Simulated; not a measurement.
# Yb: what the settings do to the optical spectrum

Settings are changed, step by step, from a base run on Yb.

Calculated with an electronic-structure code; DFT, PBE, plane-wave PAW, default files, scalar-relativistic, independent-particle optical response without local fields.

Report form: the programs' logs are mostly left out.

## 1. The structure

The structure is cubic, space group Fm-3m (No. 225). The conventional cell has a = 5.486 Å, b = 5.486 Å, c = 5.486 Å, α = 90.00°, β = 90.00°, γ = 90.00°. Yb has 12 Yb at 3.88 Å nearest.

Coordinates:

```cif
data_structure
_symmetry_space_group_name_H-M 'P 1'
_symmetry_Int_Tables_number 1
_cell_length_a 3.8793
_cell_length_b 3.8793
_cell_length_c 3.8793
_cell_angle_alpha 60.000
_cell_angle_beta 60.000
_cell_angle_gamma 60.000
_cell_volume 41.28
loop_
_atom_site_label
_atom_site_type_symbol
_atom_site_fract_x
_atom_site_fract_y
_atom_site_fract_z
_atom_site_occupancy
Yb1 Yb 0.00000 0.00000 0.00000 1
```

## 2. Spectrum

The spectrum is a sum over vertical transitions between filled and empty bands at the fixed density, so many empty bands are needed.

input.yaml

```yaml
crystal:
  lattice:
    - [0.0, 2.7431, 2.7431]
    - [2.7431, 0.0, 2.7431]
    - [2.7431, 2.7431, 0.0]
  atoms:
    - { symbol: Yb, position: [0.0, 0.0, 0.0] }
kpoints:
  mp_grid: { grid: [9, 9, 9] }
scf:
  occupations: { method: fermi_dirac, width: 0.1 }
hamiltonian:
  xc: pbe
  pseudopotentials: { kind: paw }
output:
  optics:
    e_range: [0, 25]
    de: 0.05
    sigma: 0.15
    drude_damping: 0.1
    nscf_kmesh: { grid: [13, 13, 13] }
    bands: auto
```

Started as:

```
dft run input.yaml --threads 2 --pin off --max-ram 5120MiB --backend cpu --events-out ev --progress --plain --runs-dir out
```

Elapsed: 19 s, on 2 threads of Arm Neoverse V2, shared host; peak memory 1.1 GiB.

Numbers from this step:

| Quantity | Value |
| --- | --- |
| main peak of the optical conductivity above 1 eV, first axis | 24.61 eV |
| centre of weight of the strongest loss peak in the window | 9.251 eV |
| Drude plasma energy, first axis | 3.303 eV |
| bands summed | 60 |
| spectra valid up to | 49.38 eV |
| program's estimate of the k-sum error in Im epsilon | 0.79 % |
| electrons in the f-sum | 12.60 |

Im ε, any direction against photon energy; read off at these points:

```
photon energy (eV)  Im ε, any direction
               0.5                 51.0
               1.0                 27.2
               1.5                 21.3
               2.0                 14.7
               2.5                 7.35
               3.0                 4.91
               3.5                 3.79
               4.0                 2.03
               4.5                 1.64
               5.0                 2.09
               5.5                 2.03
               6.0                 1.69
               6.5                 1.87
               7.0                 1.71
               7.5                 1.58
               8.0                0.888
               8.5                0.598
               9.0                0.272
               9.5                0.261
              10.0                0.299
              10.5                0.306
              11.0                0.276
              11.5                0.168
              12.0                0.159
              12.5                0.183
              13.0                0.163
              13.5               0.0964
              14.0               0.0790
              14.5               0.0665
              15.0               0.0756
              15.5                0.130
              16.0                0.110
              16.5                0.110
              17.0                0.134
              17.5                0.170
              18.0               0.0914
              18.5               0.0874
              19.0               0.0857
              19.5               0.0730
              20.0               0.0642
              20.5               0.0763
              21.0               0.0754
              21.5               0.0835
              22.0               0.0729
              22.5               0.0702
              23.0               0.0730
              23.5               0.0719
              24.0                0.118
              24.5                 1.25
              25.0                 1.15
```

## 3. Coarser mesh, 5×5×5

The spectrum is a sum over the zone, so the mesh is the first thing to converge.

Changes to input.yaml since step 2:

```diff
@@ -20,3 +20,3 @@
     drude_damping: 0.1
-    nscf_kmesh: { grid: [13, 13, 13] }
+    nscf_kmesh: { grid: [5, 5, 5] }
     bands: auto
```

Elapsed: 8.2 s, on 2 threads; peak memory 0.65 GiB; 16 s of CPU time.

Numbers from this step:

| Quantity | Value |
| --- | --- |
| centre of weight of the strongest loss peak in the window | 9.257 eV |
| Drude plasma energy, first axis | 3.304 eV |
| spectra valid up to | 49.50 eV |
| program's estimate of the k-sum error in Im epsilon | 0.34 % |
| electrons in the f-sum | 12.62 |

The runs together. Im ε against photon energy; read off at these points:

```
photon energy (eV)  base run  coarser mesh, 5×5×5
               0.5      51.0                 50.9
               1.0      27.2                 27.3
               1.5      21.3                 21.3
               2.0      14.7                 14.7
               2.5      7.35                 7.37
               3.0      4.91                 4.93
               3.5      3.79                 3.81
               4.0      2.03                 2.04
               4.5      1.64                 1.64
               5.0      2.09                 2.11
               5.5      2.03                 2.04
               6.0      1.69                 1.70
               6.5      1.87                 1.89
               7.0      1.71                 1.71
               7.5      1.58                 1.58
               8.0     0.888                0.891
               8.5     0.598                0.600
               9.0     0.272                0.275
               9.5     0.261                0.263
              10.0     0.299                0.302
              10.5     0.306                0.309
              11.0     0.276                0.278
              11.5     0.168                0.168
              12.0     0.159                0.160
              12.5     0.183                0.183
              13.0     0.163                0.165
              13.5    0.0964               0.0968
              14.0    0.0790               0.0795
              14.5    0.0665               0.0671
              15.0    0.0756               0.0763
              15.5     0.130                0.131
              16.0     0.110                0.111
              16.5     0.110                0.111
              17.0     0.134                0.134
              17.5     0.170                0.171
              18.0    0.0914               0.0918
              18.5    0.0874               0.0882
              19.0    0.0857               0.0863
              19.5    0.0730               0.0737
              20.0    0.0642               0.0646
              20.5    0.0763               0.0772
              21.0    0.0754               0.0759
              21.5    0.0835               0.0844
              22.0    0.0729               0.0736
              22.5    0.0702               0.0705
              23.0    0.0730               0.0735
              23.5    0.0719               0.0725
              24.0     0.118                0.118
              24.5      1.25                 1.25
              25.0      1.15                 1.15
```

The Drude plasma energy along the first axis stays at 3.30 eV and the centre of weight of the strongest loss peak hardly moves (9.251 to 9.257 eV), in 44 % of the base run's time.

## 4. Sum at the mesh points, shifted, 13×13×13

How good is the plain sum over mesh points?

Changes to input.yaml since step 3:

```diff
@@ -20,3 +20,4 @@
     drude_damping: 0.1
-    nscf_kmesh: { grid: [5, 5, 5] }
+    nscf_kmesh: { grid: [13, 13, 13], shift: [0.5, 0.5, 0.5] }
+    kdotp_interpolation: "off"
     bands: auto
```

Elapsed: 26 s, on 2 threads; peak memory 0.73 GiB; 49 s of CPU time.

Read-outs, printed or worked out from the files:

* centre of weight of the strongest loss peak in the window: 9.256 eV
* Drude plasma energy, first axis: 3.255 eV
* spectra valid up to: 49.92 eV
* electrons in the f-sum: 12.59

The sum runs over mesh points 0.15 Å⁻¹ apart with no interpolation, so peaks are partly noise of the mesh, and the Drude plasma energy, a sum over the Fermi surface, isn't converged.

The runs together. Table of Im ε by photon energy; read off at these points:

```
photon energy (eV)  base run  sum at the mesh points, shifted, 13×13×13
                 1      27.2                                       26.3
                 2      14.7                                       14.3
                 3      4.91                                       4.38
                 4      2.03                                       2.09
                 5      2.09                                       2.06
                 6      1.69                                       1.67
                 7      1.71                                       1.57
                 8     0.888                                      0.959
                 9     0.272                                      0.268
                10     0.299                                      0.310
                11     0.276                                      0.269
                12     0.159                                      0.147
                13     0.163                                      0.141
                14    0.0790                                     0.0857
                15    0.0756                                     0.0751
                16     0.110                                      0.113
                17     0.134                                      0.130
                18    0.0914                                     0.0918
                19    0.0857                                     0.0900
                20    0.0642                                     0.0630
                21    0.0754                                     0.0749
                22    0.0729                                     0.0812
                23    0.0730                                     0.0751
                24     0.118                                      0.116
                25      1.15                                       1.15
```

The Drude plasma energy along the first axis goes from 3.30 to 3.25 eV and the centre of weight of the strongest loss peak hardly moves (9.251 to 9.256 eV), at 1.4 times the base run's time.

## 5. Functional PBEsol

The cell stays as it is, so only the potential changes with the functional.

This step: DFT, PBEsol, plane-wave PAW, default files, scalar-relativistic, independent-particle optical response without local fields.

input.yaml, the sections that differ from step 4:

```yaml
hamiltonian:
  xc: pbesol
  pseudopotentials: { kind: paw }
output:
  optics:
    e_range: [0, 25]
    de: 0.05
    sigma: 0.15
    drude_damping: 0.1
    nscf_kmesh: { grid: [13, 13, 13] }
    bands: auto
# crystal, kpoints, scf: as in step 4
```

Wall time 19 s (2 threads); peak memory 1.1 GiB.

Numbers from this step:

* main peak of the optical conductivity above 1 eV, first axis: 24.59 eV
* centre of weight of the strongest loss peak in the window: 9.245 eV
* Drude plasma energy, first axis: 3.283 eV
* spectra valid up to: 49.39 eV
* program's estimate of the k-sum error in Im epsilon: 0.81 %
* electrons in the f-sum: 12.60

The runs together. The Im ε by photon energy; read off at these points:

```
photon energy (eV)  base run  functional PBEsol
               0.5      51.0               50.5
               1.0      27.2               27.4
               1.5      21.3               21.5
               2.0      14.7               15.0
               2.5      7.35               7.53
               3.0      4.91               5.02
               3.5      3.79               3.76
               4.0      2.03               1.99
               4.5      1.64               1.71
               5.0      2.09               2.07
               5.5      2.03               2.01
               6.0      1.69               1.71
               6.5      1.87               1.86
               7.0      1.71               1.67
               7.5      1.58               1.54
               8.0     0.888              0.877
               8.5     0.598              0.587
               9.0     0.272              0.267
               9.5     0.261              0.257
              10.0     0.299              0.294
              10.5     0.306              0.300
              11.0     0.276              0.270
              11.5     0.168              0.168
              12.0     0.159              0.158
              12.5     0.183              0.181
              13.0     0.163              0.160
              13.5    0.0964             0.0977
              14.0    0.0790             0.0792
              14.5    0.0665             0.0651
              15.0    0.0756             0.0737
              15.5     0.130              0.127
              16.0     0.110              0.113
              16.5     0.110              0.109
              17.0     0.134              0.134
              17.5     0.170              0.165
              18.0    0.0914             0.0940
              18.5    0.0874             0.0887
              19.0    0.0857             0.0867
              19.5    0.0730             0.0739
              20.0    0.0642             0.0655
              20.5    0.0763             0.0769
              21.0    0.0754             0.0759
              21.5    0.0835             0.0843
              22.0    0.0729             0.0737
              22.5    0.0702             0.0713
              23.0    0.0730             0.0743
              23.5    0.0719              0.073
              24.0     0.118              0.127
              24.5      1.25               1.32
              25.0      1.15               1.18
```

The Drude plasma energy along the first axis goes from 3.30 to 3.28 eV and the centre of weight of the strongest loss peak hardly moves (9.251 to 9.245 eV), at about the same cost.

## 6. Line width, 0.03 eV

The broadening is typed; it stands in for lifetimes and for the finite mesh, and it sets peak heights.

This step: DFT, PBE, plane-wave PAW, default files, scalar-relativistic, independent-particle optical response without local fields.

Changes to input.yaml since step 5:

```diff
@@ -12,3 +12,3 @@
 hamiltonian:
-  xc: pbesol
+  xc: pbe
   pseudopotentials: { kind: paw }
@@ -18,3 +18,3 @@
     de: 0.05
-    sigma: 0.15
+    sigma: 0.03
     drude_damping: 0.1
```

Wall time 31 s (2 threads); peak memory 1.1 GiB; 60 s of CPU time.

Read-outs, printed or worked out from the files:

* main peak of the optical conductivity above 1 eV, first axis: 24.54 eV
* centre of weight of the strongest loss peak in the window: 9.244 eV
* Drude plasma energy, first axis: 3.296 eV
* spectra valid up to: 49.74 eV
* program's estimate of the k-sum error in Im epsilon: 0.5 %

The runs together. Im ε against photon energy; read off at these points:

```
photon energy (eV)  base run  line width, 0.03 eV
                 1      27.2                 26.5
                 2      14.7                 14.5
                 3      4.91                 4.85
                 4      2.03                 1.91
                 5      2.09                 2.05
                 6      1.69                 1.52
                 7      1.71                 1.65
                 8     0.888                0.880
                 9     0.272                0.269
                10     0.299                0.296
                11     0.276                0.275
                12     0.159                0.156
                13     0.163                0.162
                14    0.0790               0.0790
                15    0.0756               0.0771
                16     0.110                0.105
                17     0.134                0.141
                18    0.0914               0.0847
                19    0.0857               0.0857
                20    0.0642               0.0620
                21    0.0754               0.0755
                22    0.0729               0.0726
                23    0.0730               0.0733
                24     0.118               0.0965
                25      1.15                 1.11
```

The Drude plasma energy along the first axis stays at 3.30 eV and the centre of weight of the strongest loss peak hardly moves (9.251 to 9.244 eV), at 1.7 times the base run's time.

[end of part 1 of 2]

[Logs are printed without paths, hosts, clocks, repeated set-up lines and the standing remarks that a program may print on its own settings, such as how far it seeks lower states.]

[Hosts, paths, dates, database ids (printed as entryN), source tags and the programs' standing remarks are cut or masked in the printed files.]
